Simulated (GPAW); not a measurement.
# Energy-loss spectra of CaSe at finite momentum

What would EELS show for CaSe at finite q? The cell comes from an older database entry, whose edges can differ from later determinations, mostly by under a per cent.

Calculated with GPAW 26.7.0; DFT, LDA, plane-wave PAW (GPAW data sets), scalar-relativistic, RPA, finite momentum transfer.

The database entry behind the starting cell differs from later determinations by our own check (0.1 to 0.3 % short, probably kX units), so it need not match the best structure at ambient conditions.

## 1. The structure

The structure is cubic, space group Fm-3m (No. 225). Conventional cell: a = 5.912 Å, b = 5.912 Å, c = 5.912 Å, α = 90.00°, β = 90.00°, γ = 90.00°. Nearest to Se lie 6 Ca at 2.96 Å. Ca has 6 Se at 2.96 Å nearest. Farther neighbours and most contacts between anions are not listed.

## 2. Ground state

First the ground state: is it a metal or has it a gap?

This step: DFT, LDA, plane-wave PAW (GPAW data sets), scalar-relativistic, ground state (GPAW 26.7.0).

gs.py reads:

```python
from ase import Atoms
from ase.dft.bandgap import bandgap
from gpaw import GPAW, PW, FermiDirac

atoms = Atoms(['Se', 'Ca'],
              cell=[[0.000000000000, 2.956000000000, 2.956000000000],
                    [2.956000000000, 0.000000000000, 2.956000000000],
                    [2.956000000000, 2.956000000000, 0.000000000000]],
              scaled_positions=[[0.500000000000, 0.500000000000, 0.500000000000],
                                [0.000000000000, 0.000000000000, 0.000000000000]],
              pbc=[True, True, True])
atoms.calc = GPAW(mode=PW(450), xc='LDA', kpts={'size': (7, 7, 7), 'gamma': True},
                  occupations=FermiDirac(0.05), maxiter=150, txt='gs.txt')
print('energy (eV)', atoms.get_potential_energy())
print('Fermi level (eV)', atoms.calc.get_fermi_level())
print('valence electrons', atoms.calc.get_number_of_electrons())
print('gap (eV)', bandgap(atoms.calc, output=None)[0])
print('direct gap (eV)', bandgap(atoms.calc, direct=True, output=None)[0])
atoms.calc.write('gs.gpw')
```

Launch:

```console
$ OMP_NUM_THREADS=1 python gs.py
```

Numbers of over 12 decimals in the logs are rounded to 6 here.

The log of the run:

```text
__  _  _
 | _ |_)|_||  |
 |__||  | ||/\| - 26.7.0

Versions:
  Python: 3.12.14
  ASE:    3.29.0
  Numpy:  2.5.5
  Scipy:  1.18.1
  Libxc:  7.0.0

Input parameters:
  mode=PW(ecut=450.000000),
  kpts=MonkhorstPack(size=(7, 7, 7), gamma=True),
  maxiter=150,
  occupations=Occupations(name='fermi-dirac', width=0.05, fixmagmom=False),
  xc=XC(name='LDA')

Diagonalizing LCAO Hamiltonian
Converting LCAO to pw mode

[...]
|          7 |         4.239 |     2.000 |
|          8 |         7.342 |     0.000 |

Gap: 2.402 eV
Transition (v -> c):
  (s=0, k=0, n=7, [0.00, 0.00, 0.00]) -> (s=0, k=15, n=8, [0.43, 0.43, -0.14])
Direct/indirect transitions are different
Direct gap: 3.103 eV
Transition at: (s=0, k=0, n=7, [0.00, 0.00, 0.00])

--- standard output ---
energy (eV) -10.648344
Fermi level (eV) 5.517977
valence electrons 16.0
gap (eV) 2.401594
direct gap (eV) 3.103108
[key lines of the parts left out:]
Converged in 9 steps
Free energy:     -10.648344
dipole moment: (-19.577121, -19.577121, -19.577121)  # |e|*Ang
```

The job ended after 6.1 s (1 thread of Arm Neoverse V1, shared host; peak memory 0.13 GiB).

Numbers from this step:

- energy: -10.65 eV
- Fermi energy: 5.518 eV
- gap on the k-mesh: 2.402 eV
- direct gap on the mesh: 3.103 eV
- electrons: 16

There is a gap, 2.40 eV on this mesh (points off the mesh can give less).

## 3. Bands for the response

At the fixed density, many empty bands are solved on the mesh of the response, since the spectrum sums over them.

This step: DFT, LDA, plane-wave PAW (GPAW data sets), scalar-relativistic, bands at fixed density (GPAW 26.7.0).

nscf.py reads:

```python
from ase.dft.bandgap import bandgap
from gpaw import GPAW, FermiDirac

calc = GPAW('gs.gpw').fixed_density(kpts={'size': (16, 16, 16), 'gamma': True}, nbands=41, convergence={'bands': 35},
                                    occupations=FermiDirac(0.001), txt='nscf.txt')
print('gap (eV)', bandgap(calc, output=None)[0])
print('direct gap (eV)', bandgap(calc, direct=True, output=None)[0])
print('top band over the Fermi level (eV)', min(calc.get_eigenvalues(kpt=k)[34] for k in range(len(calc.get_ibz_k_points()))) - calc.get_fermi_level())
calc.write('full.gpw', mode='all')
```

Launch:

```console
$ OMP_NUM_THREADS=1 python nscf.py
```

The log of the run:

```text
Diagonalizing LCAO Hamiltonian
Converting LCAO to pw mode
convergence criteria:
- Maximum integral of absolute [eigenst]ate change: 4e-08 eV^2 / valence electron
maximum number of iterations: 150

SCF iterations
|iter     |      energy | eigst |  dens |
|iter:   1||             | +3.64 |       |
|iter:   2||             | +2.09 |       |
|iter:   3||             | +0.93 |       |
[...]
|iter:  11||             | -6.12 |       |
|iter:  12||             | -6.85 |       |
|iter:  13||             | -7.55c|       |
SCF steps: 13
  __  _  _
 | _ |_)|_||  |
 |__||  | ||/\| - 26.7.0

Versions:
  Python: 3.12.14
  ASE:    3.29.0
  Numpy:  2.5.5
  Scipy:  1.18.1
  Libxc:  7.0.0

Input parameters:
  mode=PW(ecut=450.000000),
  convergence={'bands': 35},
  gpts=array([21, 21, 21]),
  kpts=MonkhorstPack(size=(16, 16, 16), gamma=True),
  maxiter=150,
  nbands=41,
  occupations=Occupations(name='fermi-dirac', width=0.001, fixmagmom=False),
  parallel={},
  xc=XC(name='LDA')

--- standard output ---
gap (eV) 1.892215
direct gap (eV) 2.837449
top band over the Fermi level (eV) 26.298844
```

Run time: 3 min. Hardware: 1 thread; peak memory 0.27 GiB.

This step gave:

* gap on the k-mesh: 1.892 eV
* direct gap on the mesh: 2.837 eV

## 4. Loss at finite momentum

The inverse dielectric function at finite momentum is what electrons and inelastic X-rays measure.

This step: DFT, LDA, plane-wave PAW (GPAW data sets), scalar-relativistic, RPA, finite momentum transfer (GPAW 26.7.0).

eels.py reads:

```python
import numpy as np
from gpaw.response.df import DielectricFunction

df = DielectricFunction('full.gpw', frequencies={'type': 'nonlinear', 'domega0': 0.03, 'omega2': 8},
                        ecut=80,
                        eta=0.1,
                        nbands=35,
                        txt='df.txt')
for i, q_c in enumerate([[0.0625000000, 0.0000000000, 0.0000000000], [0.1875000000, 0.0000000000, 0.0000000000], [0.3125000000, 0.0000000000, 0.0000000000], [0.5000000000, 0.0000000000, 0.0000000000], [0.7500000000, 0.0000000000, 0.0000000000], [1.0000000000, 0.0000000000, 0.0000000000]]):
    df.get_eels_spectrum(xc='RPA', q_c=np.array(q_c), filename=f'eels_{i}.csv')
```

Launch:

```console
$ OMP_NUM_THREADS=1 python eels.py
```

The log of the run:

```text
Using integrator: PointIntegrator
NonLinearFrequencyDescriptor(from 0.000 to 72.254 eV, 509 points)
Nonperiodic BCs:  [False False False]
Using integrator: PointIntegrator
NonLinearFrequencyDescriptor(from 0.000 to 72.254 eV, 509 points)
Nonperiodic BCs:  [False False False]

Calculating chi0 body with:
    Ground state adapter containing:
    Number of spins: 1
    Number of kpoints: 4096
    Number of irreducible kpoints: 145
    Number of completely occupied states: 8
    Number of partially occupied states: 8

    Linear response parametrization:
    q_c: [0.0625, 0.0, 0.0]
    Number of frequency points: 509
    Planewave cutoff: 80.0
    Number of bands: 35
    Number of planewaves: 71
    Broadening (eta): 0.1

Integrating chi0 body.

Symmetries of q_c:
    Direct symmetries (Uq -> q): 6
    Indirect symmetries (TUq -> q): 0
In total 6 allowed symmetries.

816 groups of equivalent kpoints. 80.078125% reduction.

Integral kind: spectral function
```

The job ended after 3.8 min (1 thread; peak memory 0.34 GiB).

This step gave:

```
centre of weight of the strongest loss peak in the window : 15.28 eV
```

The loss function −Im 1/ε(q,E) has structure finer than the step of the table below, so its rows give means over 1 eV, whole bins alone (the curve runs from 0 to 26.3 eV). Peaks (eV: height): q = 0.12 Å⁻¹ 14.8: 1.69, 17.6: 1.22; q = 0.35 Å⁻¹ 13.6: 1.38, 14.6: 1.41, 18.2: 1.22; q = 0.58 Å⁻¹ 12.9: 1.26, 14.2: 1.07, 18.0: 1.29; q = 0.92 Å⁻¹ 12.6: 0.878, 18.0: 0.996, 19.9: 1.02, 21.3: 1.01; q = 1.38 Å⁻¹ 12.9: 0.378, 22.0: 0.768, 25.9: 0.795.

The momentum lies along (-0.58, 0.58, 0.58); shown as far as the bands summed reach, 26 eV. Table of loss function −Im 1/ε(q,E) by energy loss; means over each step:

| energy loss (eV) | q = 0.12 Å⁻¹ | q = 0.35 Å⁻¹ | q = 0.58 Å⁻¹ | q = 0.92 Å⁻¹ | q = 1.38 Å⁻¹ |
| --- | --- | --- | --- | --- | --- |
| 1 | 0.00122 | 0.00107 | 8.9e-4 | 6.8e-4 | 5.0e-4 |
| 2 | 0.00310 | 0.00255 | 0.00205 | 0.00152 | 0.00112 |
| 3 | 0.0221 | 0.0131 | 0.00702 | 0.00419 | 0.00283 |
| 4 | 0.0718 | 0.0522 | 0.0323 | 0.0157 | 0.0137 |
| 5 | 0.107 | 0.0938 | 0.0668 | 0.0421 | 0.0422 |
| 6 | 0.146 | 0.136 | 0.116 | 0.0991 | 0.0877 |
| 7 | 0.169 | 0.181 | 0.189 | 0.169 | 0.156 |
| 8 | 0.241 | 0.240 | 0.244 | 0.218 | 0.162 |
| 9 | 0.411 | 0.403 | 0.346 | 0.248 | 0.149 |
| 10 | 0.611 | 0.510 | 0.414 | 0.329 | 0.201 |
| 11 | 0.560 | 0.526 | 0.470 | 0.372 | 0.237 |
| 12 | 0.615 | 0.692 | 0.746 | 0.667 | 0.309 |
| 13 | 1.14 | 1.19 | 1.12 | 0.763 | 0.358 |
| 14 | 1.58 | 1.30 | 0.957 | 0.488 | 0.272 |
| 15 | 1.49 | 1.25 | 0.888 | 0.502 | 0.270 |
| 16 | 1.24 | 1.09 | 0.911 | 0.592 | 0.321 |
| 17 | 0.969 | 0.969 | 0.867 | 0.677 | 0.358 |
| 18 | 1.08 | 1.17 | 1.19 | 0.965 | 0.507 |
| 19 | 1.02 | 1.05 | 1.07 | 0.906 | 0.535 |
| 20 | 0.705 | 0.762 | 0.893 | 0.960 | 0.670 |
| 21 | 0.555 | 0.633 | 0.755 | 0.930 | 0.732 |
| 22 | 0.485 | 0.526 | 0.634 | 0.844 | 0.719 |
| 23 | 0.347 | 0.411 | 0.537 | 0.737 | 0.672 |
| 24 | 0.326 | 0.404 | 0.497 | 0.663 | 0.690 |
| 25 | 0.392 | 0.441 | 0.503 | 0.622 | 0.723 |

## 5. Summary of results

| Quantity | Value |
| --- | --- |
| centre of weight of the strongest loss peak in the window (loss at finite momentum, q = 0.12 per Å) | 15.3 eV |

**Reading.** At q = 0.12 Å⁻¹ the loss function has distinct maxima near 13.7 eV, 14.8 eV, 15.8 eV and 17.6 eV. Heights and fine structure depend on the k-mesh and the broadening typed. The window ends at 26 eV, and stronger loss can lie above it. Excitons are missing, and the LDA gap shifts the onset of loss.

[Machine, clock and banner lines and Python warnings are left out of the logs.]

[Logs are printed without paths, hosts, clocks, repeated set-up lines and the standing remarks that a program may print on its own settings, such as how far it seeks lower states.]

[Hosts, paths, dates, database ids (printed as entryN), source tags and the programs' standing remarks are cut or masked in the printed files.]
